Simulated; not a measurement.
# Charge state −1 of Si_V in LaVO4 (I4_1/amd)

Wanted: the geometry of Si_V at charge −1 in LaVO4 (I4_1/amd), and the states that it brings. We take a cell of 48 host atoms with 1 V taken out and 1 Si put in.

Calculated with an electronic-structure code; plane-wave PAW DFT, PBEsol; relaxation of all atoms of a supercell at fixed charge in a uniform background; PAW set soft_1.

## Step 1: Set-up

The cell holds 48 atoms: 8 La, 7 V, 1 Si and 32 O. Its edges and angles: a = 9.866 Å, b = 9.866 Å, c = 10.511 Å, α = 57.8°, β = 57.8°, γ = 64.4°. It derives from LaVO4 (space group I4_1/amd). Nearest the centre at fractional (0.750, 0.750, 0.250): Si16 at 0.00 Å, O20 at 1.71 Å, O31 at 1.71 Å, O48 at 1.71 Å, O35 at 1.71 Å, La3 at 3.24 Å, La1 at 3.24 Å, O27 at 3.62 Å. The cell carries charge −1.

Screening for the image-charge correction: ε∞ = (3.93, 3.93, 4.89), ε0 = (10.92, 10.92, 15.62), computed on the host (DFPT, PBEsol).

The cell's shortest repeat is 9.9 Å.

## Step 2: Geometry, PBEsol

Each atom starts 0.05 Å or so off its site in a random direction: a symmetric start keeps its symmetry, and would miss off-centre moves and Jahn–Teller distortions. Forces are taken at the zone centre alone. The cell holds 1 electron more than the neutral one, with a uniform background that keeps it neutral on the whole.

File qm1.relax/input.yaml:

```yaml
crystal:
  lattice:
    - [0.0, 7.43239134, 6.48806959]
    - [7.43239134, 0.0, 6.48806959]
    - [7.43239134, 7.43239134, 0.0]
  atoms:
    - { symbol: La, position: [0.0, 0.0, 0.0] }
    - { symbol: La, position: [0.25, 0.25, 0.25] }
    - { symbol: La, position: [0.5, 0.5, 0.5] }
    - { symbol: La, position: [0.75, 0.75, 0.75] }
    - { symbol: La, position: [0.125, 0.625, 0.875] }
    - { symbol: La, position: [0.375, 0.875, 0.125] }
    - { symbol: La, position: [0.625, 0.125, 0.375] }
    - { symbol: La, position: [0.875, 0.375, 0.625] }
    - { symbol: V, position: [0.125, 0.625, 0.375] }
    - { symbol: V, position: [0.375, 0.875, 0.625] }
    - { symbol: V, position: [0.625, 0.125, 0.875] }
    - { symbol: V, position: [0.875, 0.375, 0.125] }
    - { symbol: V, position: [0.0, 0.0, 0.5] }
    - { symbol: V, position: [0.25, 0.25, 0.75] }
    - { symbol: V, position: [0.5, 0.5, 0.0] }
    - { symbol: V, position: [0.75, 0.75, 0.25] }
    - { symbol: O, position: [0.004755, 0.82727, 0.67273] }
    - { symbol: O, position: [0.254755, 0.07727, 0.92273] }
    - { symbol: O, position: [0.504755, 0.32727, 0.17273] }
    - { symbol: O, position: [0.754755, 0.57727, 0.42273] }
    - { symbol: O, position: [0.129755, 0.45227, 0.370245] }
    - { symbol: O, position: [0.379755, 0.70227, 0.620245] }
    - { symbol: O, position: [0.629755, 0.95227, 0.870245] }
    - { symbol: O, position: [0.879755, 0.20227, 0.120245] }
    - { symbol: O, position: [0.20227, 0.879755, 0.79773] }
    - { symbol: O, position: [0.45227, 0.129755, 0.04773] }
    - { symbol: O, position: [0.70227, 0.379755, 0.29773] }
    - { symbol: O, position: [0.95227, 0.629755, 0.54773] }
    - { symbol: O, position: [0.07727, 0.254755, 0.745245] }
    - { symbol: O, position: [0.32727, 0.504755, 0.995245] }
    - { symbol: O, position: [0.57727, 0.754755, 0.245245] }
    - { symbol: O, position: [0.82727, 0.004755, 0.495245] }
    - { symbol: O, position: [0.245245, 0.42273, 0.754755] }
    - { symbol: O, position: [0.495245, 0.67273, 0.004755] }
    - { symbol: O, position: [0.745245, 0.92273, 0.254755] }
    - { symbol: O, position: [0.995245, 0.17273, 0.504755] }
    - { symbol: O, position: [0.120245, 0.79773, 0.20227] }
    - { symbol: O, position: [0.370245, 0.04773, 0.45227] }
    - { symbol: O, position: [0.620245, 0.29773, 0.70227] }
    - { symbol: O, position: [0.870245, 0.54773, 0.95227] }
    - { symbol: O, position: [0.04773, 0.370245, 0.129755] }
    - { symbol: O, position: [0.29773, 0.620245, 0.379755] }
    - { symbol: O, position: [0.54773, 0.870245, 0.629755] }
    - { symbol: O, position: [0.79773, 0.120245, 0.879755] }
    - { symbol: O, position: [0.17273, 0.995245, 0.32727] }
    - { symbol: O, position: [0.42273, 0.245245, 0.57727] }
    - { symbol: O, position: [0.67273, 0.495245, 0.82727] }
    - { symbol: O, position: [0.92273, 0.745245, 0.07727] }
  supercell: [1, 1, 1]
  defects: [{ substitution: { at: 15, symbol: Si } }]
total_charge: -1
basis:
  ecutwfc: 420
  xc_grid: 2
hamiltonian:
  xc: pbesol
  pseudopotentials: { kind: paw, paw: { folder: soft_1 }, xc_functional: pbe }
kpoints:
  mp_grid: { grid: [1, 1, 1] }
scf:
  occupations: { method: fixed }
  max_iter: 100
output:
  forces: true
  charged_corrections:
    epsilon: [3.93, 3.93, 4.89]
    static_epsilon: [10.92, 10.92, 15.62]
    defect_position: [0.75, 0.75, 0.25]
relax:
  f_tol: 0.02
  max_steps: 60
  random_displacement: { amplitude: 0.05, seed: 9228 }
checkpoint:
  write: "../qm1.relax.run"
  compress: false
  write_wavefunctions: true
  write_every: 100000
```

Command:

```sh
$ dft run input.yaml --threads 8 --pin off --max-ram 17899MiB --backend cpu --events-out ev --progress --plain --runs-dir out
```

Numbers of over 12 decimals in the logs are rounded to 6 here.

The log of the run:

```text
[... repeated set-up lines and file paths are left out, and long positions are rounded to six places ...]
Engine: dft, x86_64-unknown-linux-gnu
Pseudopotentials: kind: paw
Pseudopotential: La, paw, valence charge 11, recommended cutoff 420 eV (normal), soft_1/La.paw
Pseudopotential: V, paw, valence charge 13, recommended cutoff 420 eV (normal), soft_1/V.paw
Pseudopotential: Si, paw, valence charge 4, recommended cutoff 420 eV (normal), soft_1/Si.paw
Pseudopotential: O, paw, valence charge 6, recommended cutoff 420 eV (normal), soft_1/O.paw
Functional definition: PBEsol
  exchange = pbesol_x
  correlation = pbesol_c
Crystal: 48 atoms, lattice volume = 716.808 Å³
Basis set: ecut = 420 eV, 14021 PW (Γ), exchange–correlation on 144×144×144 points (8 copies of the dense FFT grid, shifted against one another)
Bands: 236, of which v1, the nominal top of the filled ones, is band 188 counted from 1 (187 counted from 0)
Symmetry: 1 space group operations
k-points: 1
Non-local potential: La, projectors of the file, l = 0: 3, l = 1: 2, l = 2: 2, l = 3: 3
Non-local potential: V, projectors of the file, l = 0: 3, l = 1: 2, l = 2: 3, l = 3: 1
Non-local potential: Si, projectors of the file, l = 0: 2, l = 1: 2, l = 2: 1
Non-local potential: O, projectors of the file, l = 0: 2, l = 1: 2, l = 2: 1
PAW form: soft (Blöchl's): semilocal exchange-correlation on the pseudo side does not see the compensation charge
PAW frozen core: La, regenerated for the run's functional, and the local potential with it (the file was generated under x = pbe(κ = 0.804, μ = 0.219515), c = pbe(β = 0.066725))
PAW frozen core: V, regenerated for the run's functional, and the local potential with it (the file was generated under x = pbe(κ = 0.804, μ = 0.219515), c = pbe(β = 0.066725))
PAW frozen core: Si, regenerated for the run's functional, and the local potential with it (the file was generated under x = pbe(κ = 0.804, μ = 0.219515), c = pbe(β = 0.066725))
PAW frozen core: O, regenerated for the run's functional, and the local potential with it (the file was generated under x = pbe(κ = 0.804, μ = 0.219515), c = pbe(β = 0.066725))
PAW one-centre angular grid: La, 590 points (default); XC on 64 Gauss nodes
PAW one-centre angular grid: V, 590 points (default); XC on 64 Gauss nodes
PAW one-centre angular grid: Si, 110 points (default); XC on 64 Gauss nodes
PAW one-centre angular grid: O, 110 points (default); XC on 64 Gauss nodes
Initial density: superposition of atomic densities (chi_scale 0.1, normalization cell, long waves kept (reshape's long-wave potential 0.12 eV rms))
Initial wavefunctions: pseudopotential atomic-orbital guess
Functional: x = pbesol(κ = 0.804, μ = 0.123457), c = pbesol(β = 0.046)
SCF iter   1: F=—  HF=-88121.473969 eV  |F-HF|=—  |Δ(HF+E_count)|=         —  Δρ=5.17e-2  dr2=3.03e1  ethr=3.10e-3  ⟨swp⟩=3.0  Hψ=700  notcnv=0  defer=36
preconditioner: auto → Resta (q_TF=auto, 2.450 Å⁻¹)  ε∞=6.7  [insulator: Δε(μ)=1.695 eV  Ē_g=10.137 eV  n_scr=164 (ndim 8)  ℏωp=24.2 eV  f_vac=0.000  ε∞_Penn≈6.7]
SCF iter   2: F=—  HF=-88116.222938 eV  |F-HF|=—  |Δ(HF+E_count)|=    5.25e0  Δρ=2.89e-2  dr2=9.24e0  ethr=3.10e-3  ⟨swp⟩=6.0  Hψ=656  notcnv=0  defer=46
SCF iter   3: F=—  HF=-88114.680056 eV  |F-HF|=—  |Δ(HF+E_count)|=    1.54e0  Δρ=2.07e-2  dr2=4.08e0  ethr=2.46e-3  ⟨swp⟩=4.0  Hψ=389  notcnv=0  defer=46
SCF iter   4: F=—  HF=-88114.256844 eV  |F-HF|=—  |Δ(HF+E_count)|=   4.23e-1  Δρ=1.57e-2  dr2=1.94e0  ethr=1.08e-3  ⟨swp⟩=5.0  Hψ=404  notcnv=0  defer=44
SCF iter   5: F=—  HF=-88114.033838 eV  |F-HF|=—  |Δ(HF+E_count)|=   2.23e-1  Δρ=4.38e-3  dr2=2.14e-1  ethr=5.15e-4  ⟨swp⟩=4.0  Hψ=616  notcnv=0  defer=44
SCF iter   6: F=—  HF=-88114.066197 eV  |F-HF|=—  |Δ(HF+E_count)|=   3.24e-2  Δρ=2.25e-3  dr2=4.45e-2  ethr=5.69e-5  ⟨swp⟩=5.0  Hψ=335  notcnv=0  defer=46
SCF iter   7: F=—  HF=-88114.089972 eV  |F-HF|=—  |Δ(HF+E_count)|=   2.38e-2  Δρ=1.19e-3  dr2=1.12e-2  ethr=1.18e-5  ⟨swp⟩=6.0  Hψ=380  notcnv=0  defer=46
SCF iter   8: F=—  HF=-88114.094425 eV  |F-HF|=—  |Δ(HF+E_count)|=   4.45e-3  Δρ=8.84e-4  dr2=6.32e-3  ethr=2.97e-6  ⟨swp⟩=6.0  Hψ=384  notcnv=0  defer=46
SCF iter   9: F=—  HF=-88114.094569 eV  |F-HF|=—  |Δ(HF+E_count)|=   1.44e-4  Δρ=2.80e-4  dr2=6.75e-4  ethr=1.68e-6  ⟨swp⟩=4.0  Hψ=337  notcnv=0  defer=46
SCF iter  10: F=—  HF=-88114.095055 eV  |F-HF|=—  |Δ(HF+E_count)|=   4.86e-4  Δρ=1.39e-4  dr2=1.58e-4  ethr=1.79e-7  ⟨swp⟩=2.0  Hψ=291  notcnv=0  defer=46
SCF iter  11: F=—  HF=-88114.095231 eV  |F-HF|=—  |Δ(HF+E_count)|=   1.77e-4  Δρ=7.74e-5  dr2=4.85e-5  ethr=4.20e-8  ⟨swp⟩=2.0  Hψ=291  notcnv=0  defer=46
SCF iter  12: F=—  HF=-88114.095239 eV  |F-HF|=—  |Δ(HF+E_count)|=   7.27e-6  Δρ=5.37e-5  dr2=2.21e-5  ethr=1.29e-8  ⟨swp⟩=2.0  Hψ=374  notcnv=0  defer=46
SCF iter  13: F=-88114.095244 eV  HF=-88114.095243 eV  |F-HF|=6.00e-7  |Δ(HF+E_count)|=   4.75e-6  Δρ=2.38e-5  dr2=4.53e-6  ethr=2.66e-9  ⟨swp⟩=3.0  Hψ=775  notcnv=0
SCF 1 converged in 13 iterations: F = -88114.095244 eV  dr2 = 4.53e-6
  greatest PAW one-centre occupation: 1.000 electrons in one spin orbital (limit 2), on the V atom at site 12 (counted from 0), in its partial waves of l = 0
relax step   1: F+E_penalty+E_count = -88114.09524405 eV  Δ(F+E_penalty+E_count) = +0.000e0 eV  max|allowed force component| = 3.140e0 eV/Å  Δτ_max = 0.0000 Å  (13 SCF iters, dr2 threshold 1.00e-5 eV, accepted)
[... the SCF cycles and remarks between the steps are left out from here to the last step ...]
relax step   2: F+E_penalty+E_count = -88115.13765410 eV  Δ(F+E_penalty+E_count) = -1.042e0 eV  max|allowed force component| = 1.692e0 eV/Å  Δτ_max = 0.1949 Å  (9 SCF iters, dr2 threshold 1.00e-4 eV, accepted)
relax step   3: F+E_penalty+E_count = -88115.82494926 eV  Δ(F+E_penalty+E_count) = -6.873e-1 eV  max|allowed force component| = 1.989e-1 eV/Å  Δτ_max = 0.0942 Å  (7 SCF iters, dr2 threshold 1.00e-4 eV, accepted)
relax step   4: F+E_penalty+E_count = -88115.84297165 eV  Δ(F+E_penalty+E_count) = -1.802e-2 eV  max|allowed force component| = 2.455e-2 eV/Å  Δτ_max = 0.0288 Å  (8 SCF iters, dr2 threshold 2.47e-6 eV, accepted)
SCF iter   1: F=—  HF=-88115.844165 eV  |F-HF|=—  |Δ(HF+E_count)|=         —  Δρ=5.30e-4  dr2=1.17e-3  ethr=4.63e-6  ⟨swp⟩=5.0  Hψ=518  notcnv=0  defer=46
SCF iter   2: F=—  HF=-88115.843934 eV  |F-HF|=—  |Δ(HF+E_count)|=   2.31e-4  Δρ=2.92e-4  dr2=3.77e-4  ethr=3.12e-7  ⟨swp⟩=2.0  Hψ=338  notcnv=0  defer=46
SCF iter   3: F=—  HF=-88115.843892 eV  |F-HF|=—  |Δ(HF+E_count)|=   4.17e-5  Δρ=2.03e-4  dr2=2.99e-4  ethr=1.00e-7  ⟨swp⟩=3.0  Hψ=378  notcnv=0  defer=40
SCF iter   4: F=—  HF=-88115.843858 eV  |F-HF|=—  |Δ(HF+E_count)|=   3.39e-5  Δρ=8.43e-5  dr2=5.43e-5  ethr=7.96e-8  ⟨swp⟩=2.0  Hψ=356  notcnv=0  defer=40
SCF iter   5: F=—  HF=-88115.843459 eV  |F-HF|=—  |Δ(HF+E_count)|=   4.00e-4  Δρ=1.96e-5  dr2=2.88e-6  ethr=1.44e-8  ⟨swp⟩=2.0  Hψ=356  notcnv=0  defer=40
SCF iter   6: F=—  HF=-88115.843459 eV  |F-HF|=—  |Δ(HF+E_count)|=   5.29e-7  Δρ=8.49e-6  dr2=4.77e-7  ethr=7.65e-10  ⟨swp⟩=2.0  Hψ=320  notcnv=0  defer=40
SCF iter   7: F=—  HF=-88115.843459 eV  |F-HF|=—  |Δ(HF+E_count)|=   5.52e-8  Δρ=3.94e-6  dr2=1.19e-7  ethr=1.27e-10  ⟨swp⟩=2.0  Hψ=348  notcnv=0  defer=40
SCF iter   8: F=-88115.843459 eV  HF=-88115.843459 eV  |F-HF|=7.05e-8  |Δ(HF+E_count)|=   3.55e-8  Δρ=3.38e-6  dr2=9.32e-8  ethr=2.66e-11  ⟨swp⟩=4.0  Hψ=791  notcnv=0
SCF 5 converged in 8 iterations: F = -88115.843459 eV  dr2 = 9.32e-8
relax step   5: F+E_penalty+E_count = -88115.84345915 eV  Δ(F+E_penalty+E_count) = -4.875e-4 eV  max|allowed force component| = 3.994e-3 eV/Å  Δτ_max = 0.0076 Å  (8 SCF iters, accepted)
NSCF: frozen V_eff on 1 k-points
the band table was solved once a step of the walk had ended and its energy, with any forces and stress, was formed, with the checks that follow a solve (1216 applications of the Hamiltonian). They found nothing against the state; [...]
SCF converged after 8 iterations
Free energy (F): -88115.843459 eV
Harris-Foulkes:  -88115.843459 eV  (|F-HF|=7.05e-8)
Internal energy: -88115.843459 eV  (E = F + TS)
E sigma→0 (E₀):  -88115.843459 eV
Fermi energy:    6.177265 eV
--- Per-component energies (eV) ---
  E_band       = -2750.259541
  E_kinetic    = 8976.608395
  E_local      = -28307.830686  (includes V_loc(G=0)·N_el)
  E_nonlocal   = 2978.838836
  E_hartree    = 11090.488372
  E_xc         = -4260.180969
  E_vxc        = -5131.985547  (∫ρ·V_xc dr)
  E_paw        = -55830.586545  (= ΣΔE_a)
  E_vpaw       = -3446.900339  (= ΣTr[D̂ρ^β])
  E_aug_tail   = 0.033207  (compensation charges beyond the density's cutoff)
  E_ewald      = -22766.774887
  E_core_change = 3.560819  (= ΣΔE_core)
  E_smearing   = -0.000000  (= −TS)
  E_closure    = 0.000000  (closes the sum)
  E_deformation_potential = -16.102130  (in the stress; not in F)
  Σ components = -88115.843459   (vs F -88115.843459, Δ=0.00e0)
--- Forces (eV/Å), atoms counted from 1 ---
  atom   1  La    -0.00043061     0.00000969    -0.00191987
  atom   2  La    -0.00134965    -0.00014467    -0.00004072
  atom   3  La     0.00041712    -0.00072351     0.00215502
  [... 12 atoms left out ...]
  atom  16  Si     0.00033351    -0.00070130     0.00016033
  [... 3 atoms left out ...]
  atom  20  O     -0.00016951     0.00119505     0.00368201
  [... 1 atom left out ...]
  atom  22  O      0.00125560    -0.00036755    -0.00125206
  [... 4 atoms left out ...]
  atom  27  O     -0.00122372    -0.00041029    -0.00115317
  [... 3 atoms left out ...]
  atom  31  O      0.00055052    -0.00080944     0.00313763
  [... 3 atoms left out ...]
  atom  35  O      0.00081139    -0.00007437    -0.00368683
  [... 1 atom left out ...]
  atom  37  O     -0.00026793     0.00121395     0.00107449
  [... 10 atoms left out ...]
  atom  48  O     -0.00082334    -0.00061996    -0.00399376
  max |Σ_I F_I| component: 4.44e-5 eV/Å
--- Charged-cell corrections in eV (Makov–Payne, q = -1.000 e, ε = [10.920, 10.920, 15.620]) ---
  F (periodic)     = -88115.843459  (uncorrected; the corrections below are reported, never added to it)
  E_corr1          = +0.188859  (monopole, q²α_M/2ε̄L, of the cell on which ε is isotropic)
  F Makov-Payne    = -88115.654600  (F + E_corr1; no measured alignment; for a localised charge, not one spread in a band: unchecked)
  no potential alignment in this run, which stands beside a crystal: run the host's input off dft write-host-input, and read the two finished runs by dft place-levels (neither reads a slab, a wire or a sheet, whose cell leaves a vacuum)
--- Band table (eV) ---
  k-point 0: bands = ["-57.5179", "-57.5179", "-57.4175", "-57.4173", [... 228 left out ...] "11.3546", "11.3558", "11.3558", "11.3663"]
--- Relaxed structure (5 steps of the walk, 5 accepted, 0 SCFs on fresh bases) ---
  F+E_penalty+E_count = -88115.84345915 eV   max|allowed force component| = 3.994e-3 eV/Å
  atoms:
    - { symbol: La, position: [-0.004946, -0.005166, 0.004970] }
    - { symbol: La, position: [0.249688, 0.249919, 0.250017] }
    - { symbol: La, position: [0.504785, 0.504535, 0.495250] }
    [... 12 atoms left out ...]
    - { symbol: Si, position: [0.749918, 0.749686, 0.250104] }
    [... 3 atoms left out ...]
    - { symbol: O, position: [0.755079, 0.582560, 0.417269] }
    [... 1 atom left out ...]
    - { symbol: O, position: [0.374632, 0.701966, 0.625105] }
    [... 4 atoms left out ...]
    - { symbol: O, position: [0.701943, 0.374661, 0.297859] }
    [... 3 atoms left out ...]
    - { symbol: O, position: [0.582795, 0.754862, 0.244889] }
    [... 3 atoms left out ...]
    - { symbol: O, position: [0.744703, 0.916852, 0.255276] }
    [... 1 atom left out ...]
    - { symbol: O, position: [0.124973, 0.797629, 0.202321] }
    [... 10 atoms left out ...]
    - { symbol: O, position: [0.917082, 0.744492, 0.082973] }
```

Wall time 14 s (8 threads of AMD EPYC 7B13 (Zen 3), shared host); peak memory 1.1 GiB; 90 s of CPU time.

Relaxation path:

| step | energy less that of the first step (eV) | largest force component (eV/Å) |
| --- | --- | --- |
| 1 | 0.0000 | 3.1398 |
| 2 | -1.0424 | 1.6923 |
| 3 | -1.7297 | 0.1989 |
| 4 | -1.7477 | 0.0245 |
| 5 | -1.7482 | 0.0040 |

The atoms that moved most (Å, from the sites as typed, ahead of the random displacement, the mean shift of all atoms taken out):

| atom | dx | dy | dz | length |
| --- | --- | --- | --- | --- |
| La6 | 0.000 | 0.090 | 0.044 | 0.100 |
| La7 | -0.089 | -0.001 | -0.044 | 0.100 |
| La5 | 0.089 | -0.001 | -0.044 | 0.099 |
| La8 | 0.000 | -0.088 | 0.044 | 0.098 |
| La1 | 0.000 | 0.001 | -0.063 | 0.063 |
| La3 | -0.001 | 0.001 | 0.063 | 0.063 |
| O31 | -0.001 | 0.039 | 0.039 | 0.056 |
| O35 | -0.039 | 0.001 | -0.039 | 0.055 |

The largest force component ends at 0.0040 eV/Å, within the tolerance of 0.02 eV/Å. The energy fell by 1.75 eV, counted from the randomly displaced start.

Neighbours of Si16 at the end:

| atom | distance (Å) |
| --- | --- |
| O31 | 1.657 |
| O20 | 1.657 |
| O35 | 1.657 |
| O48 | 1.657 |
| La1 | 3.181 |
| La3 | 3.181 |
| O44 | 3.667 |
| O37 | 3.667 |
| O27 | 3.667 |
| O22 | 3.667 |

## Step 3: A series in grids and precision

File qm1.x1r4auto/input.yaml:

```yaml
crystal:
  checkpoint: "../qm1.relax.run"
  host: checkpoint
total_charge: -1
basis:
  ecutwfc: 420
  xc_grid: 1
  ecutrho_ratio: 4
  precision: auto
hamiltonian:
  xc: pbesol
  pseudopotentials: { kind: paw, paw: { folder: soft_1 }, xc_functional: pbe }
kpoints:
  mp_grid: { grid: [1, 1, 1] }
scf:
  occupations: { method: fixed }
  max_iter: 100
output:
  forces: true
  charged_corrections:
    epsilon: [3.93, 3.93, 4.89]
    static_epsilon: [10.92, 10.92, 15.62]
    defect_position: [0.75, 0.75, 0.25]
  eigenvalues: true
checkpoint:
  write: "../qm1.x1r4auto.run"
  compress: false
  write_wavefunctions: false
  write_every: 100000
```

Single points on the same structure, on AMD EPYC 7B13 (Zen 3), shared host:

| setting | threads | energy less the last (eV) | largest force (eV/Å) | SCF cycles | time | peak memory (GiB) |
| --- | --- | --- | --- | --- | --- | --- |
| xc_grid 1 ecutrho_ratio 4 precision auto | 8 | -0.0027 | 0.004 | 15 | 4.8 s | 1.0 |
| xc_grid 2 ecutrho_ratio 4 precision auto | 8 | -0.0022 | 0.004 | 15 | 4.9 s | 1.0 |
| xc_grid 3 ecutrho_ratio 4 precision auto | 8 | -0.0022 | 0.004 | 15 | 5.7 s | 1.3 |
| xc_grid 2 ecutrho_ratio 6 precision auto | 8 | -0.0021 | 0.004 | 15 | 5.2 s | 1.3 |
| xc_grid 2 ecutrho_ratio 9 precision auto | 8 | -0.0021 | 0.004 | 15 | 6.4 s | 1.7 |
| xc_grid 2 ecutrho_ratio 4 precision f64 | 8 | -0.0022 | 0.004 | 15 | 6.6 s | 0.96 |
| xc_grid 1 ecutrho_ratio 3 precision auto | 8 | 0.0000 | 0.004 | 16 | 5 s | 0.94 |

## Step 4: Outcome

* charge: −1
* total moment: none, the run has no spin polarisation
* energy gained in the first finished relaxation of this state as set up: 1.75 eV, from the randomly displaced start
* largest displacement from the ideal sites: 0.10 Å
* neighbours of Si16: O 1.66, O 1.66, O 1.66, O 1.66, La 3.18, La 3.18 Å
* move of Si16 off its site: 0.00 Å

What this shows: At charge −1 the cell relaxes by 1.75 eV from its start (a figure that depends in part on that start) in its first finished relaxation; after the last one (PBEsol) atoms stand up to 0.10 Å from the ideal sites. The energy fell by 1.748 eV from the randomly displaced start; against the sites as typed, La6 ends farthest off, by 0.10 Å, once the mean shift is taken out. The character of the states at the filling edge was not obtained, because no run with that analysis finished for this charge. Limits: sampling at the zone centre alone can move energies of charged and open-shell states by tenths of an eV or more in cells of this size; PBEsol makes the gap too small and tends to spread out bound carriers; spin–orbit coupling, which can matter with heavy atoms, is left out.

[Logs are printed without paths, hosts, clocks, repeated set-up lines and the standing remarks that a program may print on its own settings, such as how far it seeks lower states.]

[Hosts, paths, dates, database ids (printed as entryN), source tags and the programs' standing remarks are cut or masked in the printed files.]

[A defect's name tells the site on which it was built; relaxed atoms can leave that site.]

[For some hosts the program warned that the k-mesh of the response run may be too coarse for force constants and the static dielectric constant; such warnings are not shown here.]
